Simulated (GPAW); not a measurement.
# Calculated records

```cif
data_cspbf3
_symmetry_space_group_name_H-M 'Pm-3m'
_symmetry_Int_Tables_number 221
_cell_length_a 4.7748
_cell_length_b 4.7748
_cell_length_c 4.7748
_cell_angle_alpha 90.000
_cell_angle_beta 90.000
_cell_angle_gamma 90.000
_cell_volume 108.86
loop_
_atom_site_label
_atom_site_type_symbol
_atom_site_symmetry_multiplicity
_atom_site_Wyckoff_symbol
_atom_site_fract_x
_atom_site_fract_y
_atom_site_fract_z
_atom_site_occupancy
Cs1 Cs 1 b 0.50000 0.50000 0.50000 1
Pb1 Pb 1 a 0.00000 0.00000 0.00000 1
F1 F 3 d 0.50000 0.00000 0.00000 1
_calc_subject 'CsPbF3 (Pm-3m): one start, several treatments of the self-energy'
_calc_method 'DFT, LDA, plane waves, PAW (and 3 further levels or steps)'
_calc_program 'GPAW 26.7.0'
_calc_settings_of_one_run 'cutoff 600 eV, GPAW PAW setups 1.2.1 data release, 2×2×2 k-mesh, nbands 376'
_calc_cost '6 runs, 3.8 min in all on 4 MPI ranks of Arm Neoverse V1, shared host (the runs of this entry)'
_calc_notes 'The cell and positions come from the Crystallography Open Database and are kept as given unless a step says otherwise. Limits: no spin-orbit coupling. Bands and cutoff are finite, so the gap is not at the basis limit. The miss can reach some tenths of an eV and take either sign; the mesh is an error of its own. The program warns of a poor linear fit in the extrapolation of some level, so the extrapolated values are rough. The 2×2×2 mesh is coarse for this cell, which bears on the long-range parts of exchange and screening.'
_calc_g0w0_godby_needs_plasmon_pole '3.960 eV'
_calc_one_shot_hse06 '3.991 eV'
_calc_g0w0_extrapolated_in_the_cutoff '4.212 eV'
_calc_one_shot_hartree_fock '10.785 eV'
_calc_g0w0_full_frequency_hilbert_transform '3.949 eV'
_calc_known_limits 'not at the basis limit; no spin-orbit coupling; coarse k mesh'
```

[Paths, hosts, dates, memory and timing lines, banners, echoed tables and standing remarks are left out of the program output.]

[Logs are printed without paths, hosts, clocks, repeated set-up lines and the standing remarks that a program may print on its own settings, such as how far it seeks lower states.]

[Runs of the session that timed out or met a known fault of the program may be left out.]

[Hosts, paths, dates, database ids (printed as entryN), source tags and the programs' standing remarks are cut or masked in the printed files.]
